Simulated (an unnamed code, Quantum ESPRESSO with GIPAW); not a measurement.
# Working through the 33S shielding tensor of KSO2F

A GIPAW calculation (PBEsol, plane-wave PAW, Quantum ESPRESSO with GIPAW in a patched development version; no macroscopic shape term) gives this shielding tensor, in ppm and Cartesian axes, for one S site of KSO2F (atom 3; SFO2; site symmetry m):

```
   -122.72        0.00        6.68
      0.00     -359.04        0.00
     26.31        0.00      -26.52
```

The cell is the P2_1/m form of a database entry, atoms and cell relaxed, static and at 0 K.

**Task.** Find the isotropic shielding, the principal values, span and skew, and the reduced anisotropy and asymmetry.

1. The isotropic value is a third of the trace: (-122.72 − 359.04 − 26.52) / 3 = -169.4 ppm.

2. Line positions depend to first order on the symmetric part alone, (σ + σᵀ)/2. The antisymmetric part, at most 9.8 ppm here, drops out. Less the isotropic value, the symmetric part is

```
     46.71        0.00       16.49
      0.00     -189.61        0.00
     16.49        0.00      142.91
```

3. For this traceless matrix D, let p = tr(D²)/6 = 9850 and q = det(D)/2 = -607010. With φ = arccos(q / p^(3/2)) / 3 = 42.79°, the eigenvalues are 2√p cos(φ + 120°·m): 145.7, 44.0 and -189.6. So σ11 = -359.0, σ22 = -125.5 and σ33 = -23.8 ppm.

4. Span Ω = σ33 − σ11 = 335.3 ppm. Skew κ = 3(σ_iso − σ22)/Ω = -0.39.

5. In the Haeberlen order, zz is the value farthest from σ_iso (-359.0), yy the nearest (-125.5). The reduced anisotropy is σ_zz − σ_iso = -189.6 ppm and η = (σ_yy − σ_xx)/(σ_zz − σ_iso) = 0.54.

6. From the shielding alone, a static powder pattern of a rigid site is 335.3 ppm wide, with its peak 101.7 ppm from the most shielded edge; the quadrupolar coupling of this nucleus reshapes it and can swamp it.

Measured cost of this study's runs, whether or not they are used above (PBEsol, KSO2F, 10 atoms, k-mesh 4×3×3, cutoff 55 Ry), all on 4 MPI ranks of Intel Xeon Platinum 8375C at 2.90GHz (Ice Lake), shared host:

| program | run | wall time |
| --- | --- | --- |
| Quantum ESPRESSO's pw.x | SCF | 1.7 min |
| Quantum ESPRESSO's gipaw.x | NMR shieldings | 7 min |

Each time is that of one step. Some steps read the files of earlier runs, which need not all be listed here.

[Banner, clock, file and message-heading lines were taken out of the pw.x and gipaw.x logs.]

[Logs are printed without paths, hosts, clocks, repeated set-up lines and the standing remarks that a program may print on its own settings, such as how far it seeks lower states.]

[Hosts, paths, dates, database ids (printed as entryN), source tags and the programs' standing remarks are cut or masked in the printed files.]

[This study's Quantum ESPRESSO runs used a patched development version (8.0dev).]
